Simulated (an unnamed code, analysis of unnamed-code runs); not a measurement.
# Li5SbO5 (C2/m), V_Li hop (2.6 Å): attempt frequency at charge −1

Aim: the prefactor of a hop in Li5SbO5 (C2/m) (V_Li hop (2.6 Å), charge −1) from the modes of the moving atom at the start and at the top of a path found beforehand. Model: a cell of 88 host atoms with 1 Li taken out.

Program: the unnamed code. Level of theory: plane-wave PAW DFT, PBEsol; finite-difference force constants of the moving atom alone. Results are calculated unless marked as measured.

## 1. The starting structure

The cell holds 87 atoms: 39 Li, 8 Sb and 40 O. Cell: a = 10.478 Å, b = 10.478 Å, c = 11.601 Å, α = 107.4°, β = 107.4°, γ = 45.2°. It derives from Li5SbO5 (space group C2/m). Nearest the centre at fractional (0.750, 0.500, 0.500): Li47 at 1.20 Å, O73 at 1.59 Å, O66 at 1.69 Å, Li60 at 2.23 Å, Li67 at 2.31 Å, O53 at 2.47 Å, O63 at 2.59 Å, Sb82 at 2.61 Å. The cell carries charge −1.

The cell's shortest repeat is 8.1 Å.

## 2. Vibrations of the moving atom at the start point

Harmonic transition-state theory takes the prefactor from the modes at the minimum and at the top. Only the moving atom is displaced, by 0.02 Å, which takes six displaced runs and a reference; the host's atoms are held.

Input file qm1.start.modes/input.yaml:

```yaml
crystal:
  lattice:
    - [9.67252122, -4.02857645, -0.00426987]
    - [9.67252122, 4.02857645, -0.00426987]
    - [-3.76185088, 0.0, 10.97365054]
  atoms:
    - { symbol: Li, position: [0.14623614, 0.14683031, 0.33405448] }
    - { symbol: Li, position: [-0.0056802, 0.00660534, 0.25154242] }
    - { symbol: Li, position: [0.34378018, 0.34137923, 0.4285804] }
    - { symbol: Li, position: [0.15363358, 0.15505736, 0.06956257] }
    - { symbol: Li, position: [0.35842668, 0.35757173, 0.17542101] }
    - { symbol: Sb, position: [0.00014681, 0.00033832, 4.404e-05] }
    - { symbol: O, position: [0.06801712, 0.07681443, 0.41209019] }
    - { symbol: O, position: [0.24629884, 0.24714157, -0.01634202] }
    - { symbol: O, position: [0.429778, 0.40980973, 0.34124818] }
    - { symbol: O, position: [0.06988554, 0.08860951, 0.1595208] }
    - { symbol: O, position: [0.43068499, 0.42295459, 0.08599484] }
    - { symbol: Li, position: [0.14525125, 0.14491979, 0.8262527] }
    - { symbol: Li, position: [0.00806183, -0.00550084, 0.74814089] }
    - { symbol: Li, position: [0.3423273, 0.34390651, 0.92782135] }
    - { symbol: Li, position: [0.1545675, 0.15283289, 0.57137651] }
    - { symbol: Li, position: [0.35683077, 0.35756015, 0.6712589] }
    - { symbol: Sb, position: [0.0007852, 0.00040072, 0.50003431] }
    - { symbol: O, position: [0.07658009, 0.06891855, 0.9124556] }
    - { symbol: O, position: [0.25086053, 0.24996037, 0.47897507] }
    - { symbol: O, position: [0.41142919, 0.4307419, 0.84141992] }
    - { symbol: O, position: [0.09268576, 0.06437943, 0.66017197] }
    - { symbol: O, position: [0.42276456, 0.42836687, 0.58409487] }
    - { symbol: Li, position: [0.14752102, 0.6450513, 0.33232537] }
    - { symbol: Li, position: [0.00130103, 0.50107343, 0.25190037] }
    - { symbol: Li, position: [0.35751879, 0.83463858, 0.43516308] }
    - { symbol: Li, position: [0.15684858, 0.6560542, 0.07105991] }
    - { symbol: Li, position: [0.35515003, 0.85295658, 0.17189975] }
    - { symbol: Sb, position: [-0.00057807, 0.50043778, -0.00020545] }
    - { symbol: O, position: [0.06928487, 0.57618659, 0.41156829] }
    - { symbol: O, position: [0.25325435, 0.75391465, 0.01599277] }
    - { symbol: O, position: [0.43038877, 0.909759, 0.34083307] }
    - { symbol: O, position: [0.08836801, 0.57099356, 0.15891415] }
    - { symbol: O, position: [0.42228092, 0.93262839, 0.08800736] }
    - { symbol: Li, position: [0.14070554, 0.64164405, 0.82399963] }
    - { symbol: Li, position: [-0.00557707, 0.50265177, 0.74758784] }
    - { symbol: Li, position: [0.34659004, 0.84504703, 0.93001832] }
    - { symbol: Li, position: [0.15593237, 0.65271506, 0.56689253] }
    - { symbol: Li, position: [0.37076538, 0.85098341, 0.67170567] }
    - { symbol: Sb, position: [-0.00084308, 0.50086387, 0.50078526] }
    - { symbol: O, position: [0.06673393, 0.57781177, 0.91264583] }
    - { symbol: O, position: [0.24455425, 0.74526549, 0.48263368] }
    - { symbol: O, position: [0.43156604, 0.91160116, 0.8420296] }
    - { symbol: O, position: [0.08671985, 0.57258549, 0.65925017] }
    - { symbol: O, position: [0.40996667, 0.9500645, 0.58861714] }
    - { symbol: Li, position: [0.64056027, 0.14134543, 0.32610105] }
    - { symbol: Li, position: [0.49811666, -0.00180259, 0.25221699] }
    - { symbol: Li, position: [0.83907533, 0.35603139, 0.43707275] }
    - { symbol: Li, position: [0.65372947, 0.15481263, 0.0688359] }
    - { symbol: Li, position: [0.85829007, 0.35960452, 0.17702352] }
    - { symbol: Sb, position: [0.49999905, -4.479e-05, -3.508e-05] }
    - { symbol: O, position: [0.57632732, 0.0683175, 0.41213294] }
    - { symbol: O, position: [0.74588476, 0.2455991, -0.01580114] }
    - { symbol: O, position: [0.91138561, 0.43118688, 0.341795] }
    - { symbol: O, position: [0.5694421, 0.08780731, 0.15799889] }
    - { symbol: O, position: [0.93252659, 0.42292947, 0.08730936] }
    - { symbol: Li, position: [0.64657584, 0.14513661, 0.8289458] }
    - { symbol: Li, position: [0.50511279, -0.00305217, 0.7476126] }
    - { symbol: Li, position: [0.84209743, 0.34495939, 0.92787866] }
    - { symbol: Li, position: [0.65484614, 0.15796009, 0.56958695] }
    - { symbol: Li, position: [0.83859737, 0.37490437, 0.66557818] }
    - { symbol: Sb, position: [0.50164411, -0.00160077, 0.50086879] }
    - { symbol: O, position: [0.57771124, 0.06741532, 0.91213435] }
    - { symbol: O, position: [0.75571017, 0.25470684, 0.51699602] }
    - { symbol: O, position: [0.90982254, 0.43098714, 0.84075465] }
    - { symbol: O, position: [0.57427145, 0.08723547, 0.66042213] }
    - { symbol: O, position: [0.95087197, 0.40852247, 0.58913622] }
    - { symbol: Li, position: [0.64284622, 0.64066175, 0.33212279] }
    - { symbol: Li, position: [0.50428965, 0.49156452, 0.25005456] }
    - { symbol: Li, position: [0.84363317, 0.84462392, 0.43228509] }
    - { symbol: Li, position: [0.65707127, 0.65576024, 0.0718429] }
    - { symbol: Li, position: [0.85416317, 0.85538563, 0.17124057] }
    - { symbol: Sb, position: [0.49995462, 0.50007854, 0.00013158] }
    - { symbol: O, position: [0.57267142, 0.56393483, 0.40699323] }
    - { symbol: O, position: [0.75377255, 0.75387771, 0.01773844] }
    - { symbol: O, position: [0.91082159, 0.93170374, 0.33987395] }
    - { symbol: O, position: [0.58819208, 0.56938099, 0.15847614] }
    - { symbol: O, position: [0.92345656, 0.9319749, 0.08776483] }
    - { symbol: Li, position: [0.63899813, 0.64231834, 0.82285883] }
    - { symbol: Li, position: [0.49231484, 0.50546488, 0.74785994] }
    - { symbol: Li, position: [0.84640599, 0.84558366, 0.93019731] }
    - { symbol: Li, position: [0.85524502, 0.85366377, 0.66648405] }
    - { symbol: Sb, position: [0.50032473, 0.50065453, 0.50037658] }
    - { symbol: O, position: [0.5686653, 0.57684637, 0.91422175] }
    - { symbol: O, position: [0.76113883, 0.76072041, 0.50875505] }
    - { symbol: O, position: [0.93056003, 0.91192816, 0.84078458] }
    - { symbol: O, position: [0.56122667, 0.58443694, 0.66386582] }
    - { symbol: O, position: [0.93191649, 0.92446902, 0.58750048] }
  symmetry: { detect: false }
total_charge: -1
basis:
  ecutwfc: 420
  xc_grid: 2
hamiltonian:
  xc: pbesol
kpoints:
  mp_grid: { grid: [1, 1, 1], shift: [0.25, 0.25, 0.25] }
scf:
  occupations: { method: fixed }
  max_iter: 100
phonons:
  supercell: [1, 1, 1]
  displaced_sites: [46]
  amplitude: 0.02
```

Run with:

```
> dft run input.yaml --threads 32 --pin off --max-ram 84787MiB --backend cuda --events-out ev --progress --plain --runs-dir out --max-vram 78GiB
```

Numbers of over 12 decimals in the logs are rounded to 6 here.

Log:

```text
Engine: dft, aarch64-unknown-linux-gnu
[...]
Pseudopotential: Li, paw, valence charge 3, recommended cutoff 420 eV (normal), Li.paw
Pseudopotential: Sb, paw, valence charge 15, recommended cutoff 420 eV (normal), Sb.paw
Pseudopotential: O, paw, valence charge 6, recommended cutoff 420 eV (normal), O.paw
Functional definition: PBEsol
[...]
Crystal: 87 atoms, lattice volume = 855.080 Å³
Basis set: ecut = 420 eV, 16739 PW (Γ), exchange–correlation on 144×144×160 points (8 copies of the dense FFT grid, shifted against one another)
Bands: 326, of which v1, the nominal top of the filled ones, is band 239 counted from 1 (238 counted from 0)
[...]
k-points: 1
[...]
Functional: x = pbesol(κ = 0.804, μ = 0.123457), c = pbesol(β = 0.046)
[...]
SCF iter   2: F=—  HF=-81672.739395 eV  |F-HF|=—  |Δ(HF+E_count)|=   5.30e-1  Δρ=3.21e-3  dr2=6.52e-2  ethr=3.70e-4  ⟨swp⟩=2.0  Hψ=475  notcnv=0  defer=84
[...]
SCF 1 converged in 13 iterations: F = -81672.724155 eV  dr2 = 2.33e-10
[...]
SCF iter  10: F=-81672.723244 eV  HF=-81672.723244 eV  |F-HF|=2.91e-11  |Δ(HF+E_count)|=  1.16e-10  Δρ=8.35e-8  dr2=5.69e-11  ethr=1.00e-12  ⟨swp⟩=4.0  Hψ=900  notcnv=0
[...]
SCF iter   7: F=-81672.723251 eV  HF=-81672.723251 eV  |F-HF|=0.00e0  |Δ(HF+E_count)|=  1.02e-10  Δρ=4.03e-8  dr2=1.08e-11  ethr=1.00e-12  ⟨swp⟩=4.0  Hψ=779  notcnv=0
SCF 3 converged in 7 iterations: F = -81672.723251 eV  dr2 = 1.08e-11
[...]
SCF 6 converged in 10 iterations: F = -81672.723289 eV  dr2 = 3.52e-11
[...]
SCF 7 converged in 7 iterations: F = -81672.723354 eV  dr2 = 3.07e-11
SCF converged after 13 iterations
[...]
--- Band table (eV) ---
[...]
--- Phonons: 6 displaced members + reference (amplitude 0.02 Å, Σ member SCF iterations 50) ---
  symmetry images taken by strict's conditions (phonons.symmetry_images: auto; settled by no image being taken that strict refuses)
  force constants formed among 1 of 87 sites (Li 46); the other 86 at rest. The modes move the named sites alone.
  the frequencies, the zero-point energy and the sums are of the block with the acoustic sum rule laid on its rows. Row sums over every site: 1.1e-4 eV/Å² at the most
  transpose residual: 1.3e-3 eV/Å²
  largest component of a force at the reference: 1.1e-3 eV/Å on a named site, 9.5e-3 eV/Å on a site at rest
  frequencies among the named sites at Γ of the cell (cm⁻¹): 371.70 388.90 465.31
  unstable modes among the named sites: 0
  frequencies as built, with no sum rule (cm⁻¹): 371.70 388.91 465.31
  zero-point energy: 0.075997 eV/cell   skipped modes (ω ≤ 0): 0
  not written: the harmonic force-constant file, the file of eigenvectors (these modes' are written with the force constants), the density of states and the dispersion, which are of every site
[...]
```

Elapsed: 3.7 s, on 1 × NVIDIA GB200 with 32 threads of Arm Neoverse V2, shared host; peak memory 1.6 GiB.

In the SCF lines HF is the Harris–Foulkes energy and dr2 the Hartree energy of the density residual, in eV; the loop may stop once dr2 is under the threshold and the program's other checks hold. Hψ counts applications of the Hamiltonian.

This step gave:

- free energy: -81672.7242 eV
- frequencies of moving atom: 371.7, 388.9, 465.3 cm⁻¹ (negative: imaginary)

The three modes are 372, 389 and 465 cm⁻¹: all real, a minimum for this atom with the others held.

## 3. Vibrations of the moving atom at the top of the path

The same at the top, where the mode along the path should be imaginary.

Input file qm1.top.modes/input.yaml:

```yaml
crystal:
  lattice:
    - [9.67252122, -4.02857645, -0.00426987]
    - [9.67252122, 4.02857645, -0.00426987]
    - [-3.76185088, 0.0, 10.97365054]
  atoms:
    - { symbol: Li, position: [0.12671264, 0.16101406, 0.33742032] }
    - { symbol: Li, position: [-0.00133688, 0.00197375, 0.25305854] }
[... 22 atom lines left out ...]
    - { symbol: Li, position: [0.35060976, 0.8464899, 0.43201328] }
[... 13 atom lines left out ...]
    - { symbol: Sb, position: [0.00552857, 0.50042728, 0.50258226] }
[... 7 atom lines left out ...]
    - { symbol: Li, position: [0.74998876, 0.49988627, 0.50000721] }
[... 5 atom lines left out ...]
    - { symbol: O, position: [0.90154507, 0.4452014, 0.34561385] }
[... 6 atom lines left out ...]
    - { symbol: Li, position: [0.86539699, 0.35726683, 0.67799549] }
[... 2 atom lines left out ...]
    - { symbol: O, position: [0.7396113, 0.24313875, 0.47861942] }
[... 2 atom lines left out ...]
    - { symbol: O, position: [0.96181182, 0.40871838, 0.59684486] }
    - { symbol: Li, position: [0.63491284, 0.64215884, 0.321616] }
[... 5 atom lines left out ...]
    - { symbol: O, position: [0.53820661, 0.59128768, 0.40285521] }
[... 8 atom lines left out ...]
    - { symbol: Sb, position: [0.49459941, 0.49961896, 0.49723532] }
[... 1 atom line left out ...]
    - { symbol: O, position: [0.76111822, 0.75725742, 0.52136514] }
[... 1 atom line left out ...]
    - { symbol: O, position: [0.59853771, 0.55491801, 0.65423603] }
    - { symbol: O, position: [0.91918497, 0.93689462, 0.58815992] }
  symmetry: { detect: false }
total_charge: -1
basis:
  ecutwfc: 420
  xc_grid: 2
hamiltonian:
  xc: pbesol
kpoints:
  mp_grid: { grid: [1, 1, 1], shift: [0.25, 0.25, 0.25] }
scf:
  occupations: { method: fixed }
  max_iter: 100
phonons:
  supercell: [1, 1, 1]
  displaced_sites: [46]
  amplitude: 0.02
```

Log:

```text
[...]
Crystal: 87 atoms, lattice volume = 855.080 Å³
Basis set: ecut = 420 eV, 16739 PW (Γ), exchange–correlation on 144×144×160 points (8 copies of the dense FFT grid, shifted against one another)
Bands: 326, of which v1, the nominal top of the filled ones, is band 239 counted from 1 (238 counted from 0)
[...]
k-points: 1
[...]
SCF iter   2: F=—  HF=-81672.188279 eV  |F-HF|=—  |Δ(HF+E_count)|=   5.29e-1  Δρ=3.23e-3  dr2=6.54e-2  ethr=3.70e-4  ⟨swp⟩=2.0  Hψ=475  notcnv=0  defer=84
[...]
SCF 1 converged in 13 iterations: F = -81672.173256 eV  dr2 = 2.78e-10
[...]
SCF iter  11: F=-81672.172174 eV  HF=-81672.172174 eV  |F-HF|=0.00e0  |Δ(HF+E_count)|=  2.91e-11  Δρ=2.14e-8  dr2=5.60e-12  ethr=1.00e-12  ⟨swp⟩=4.0  Hψ=799  notcnv=0
[...]
SCF iter   7: F=-81672.172181 eV  HF=-81672.172181 eV  |F-HF|=1.46e-11  |Δ(HF+E_count)|=  2.91e-11  Δρ=3.94e-8  dr2=1.15e-11  ethr=1.00e-12  ⟨swp⟩=3.0  Hψ=934  notcnv=0
SCF 3 converged in 7 iterations: F = -81672.172181 eV  dr2 = 1.15e-11
[...]
SCF 6 converged in 10 iterations: F = -81672.172368 eV  dr2 = 3.99e-11
[...]
SCF 7 converged in 7 iterations: F = -81672.172415 eV  dr2 = 1.73e-11
SCF converged after 13 iterations
[...]
--- Band table (eV) ---
[...]
transpose residual: 7.0e-4 eV/Å²
[...]
frequencies among the named sites at Γ of the cell (cm⁻¹): -222.06 319.86 738.48
  unstable modes among the named sites: 1
  frequencies as built, with no sum rule (cm⁻¹): -222.07 319.86 738.48
  zero-point energy: 0.065608 eV/cell   skipped modes (ω ≤ 0): 1, of them read as no rigid motion or as one in doubt: 1 (1.000e0 modes/cell left out, lowest -222.06 cm⁻¹)
[...]
```

It took 3.4 s on 1 × NVIDIA GB200 with 32 threads; peak memory 1.7 GiB.

This step gave:

* free energy: -81672.1733 eV
* frequencies of moving atom: -222.1, 319.9, 738.5 cm⁻¹ (negative: imaginary)

The three modes are 222i, 320 and 738 cm⁻¹: one imaginary, a saddle of first order for this atom with the others held.

## 4. Attempt frequency and hop rate

Analysis of the runs above: harmonic transition-state theory from the moving atom's modes alone (Vineyard), PBEsol.

It gives:

```
attempt frequency : 8.537 THz
```

Hop rate against temperature:

```csv
temperature (K),hop rate (1/s)
200,0.112
300,4749
400,9.8e5
600,2.0e8
800,2.9e9
1000,1.4e10
```

## 5. Outcome

- attempt frequency (attempt frequency and hop rate): 8.54 THz

**Reading.** The attempt frequency, the product of the three frequencies at the start over that of the two real ones at the top (Vineyard), is 8.5 THz. With the barrier of 0.55 eV it gives 2.0e+08 hops a second at 600 K along this one path; equivalent neighbouring sites multiply that. The host's atoms were held, though they move along the path too, so the prefactor is rough. Keep in mind: one k-point off the zone centre stands for the whole zone; periodic copies of the defect are only 8.1 Å apart; spin–orbit coupling, which can matter with heavy atoms, is left out.

[Logs are printed without paths, hosts, clocks, repeated set-up lines and the standing remarks that a program may print on its own settings, such as how far it seeks lower states.]

[Hosts, paths, dates, database ids (printed as entryN), source tags and the programs' standing remarks are cut or masked in the printed files.]
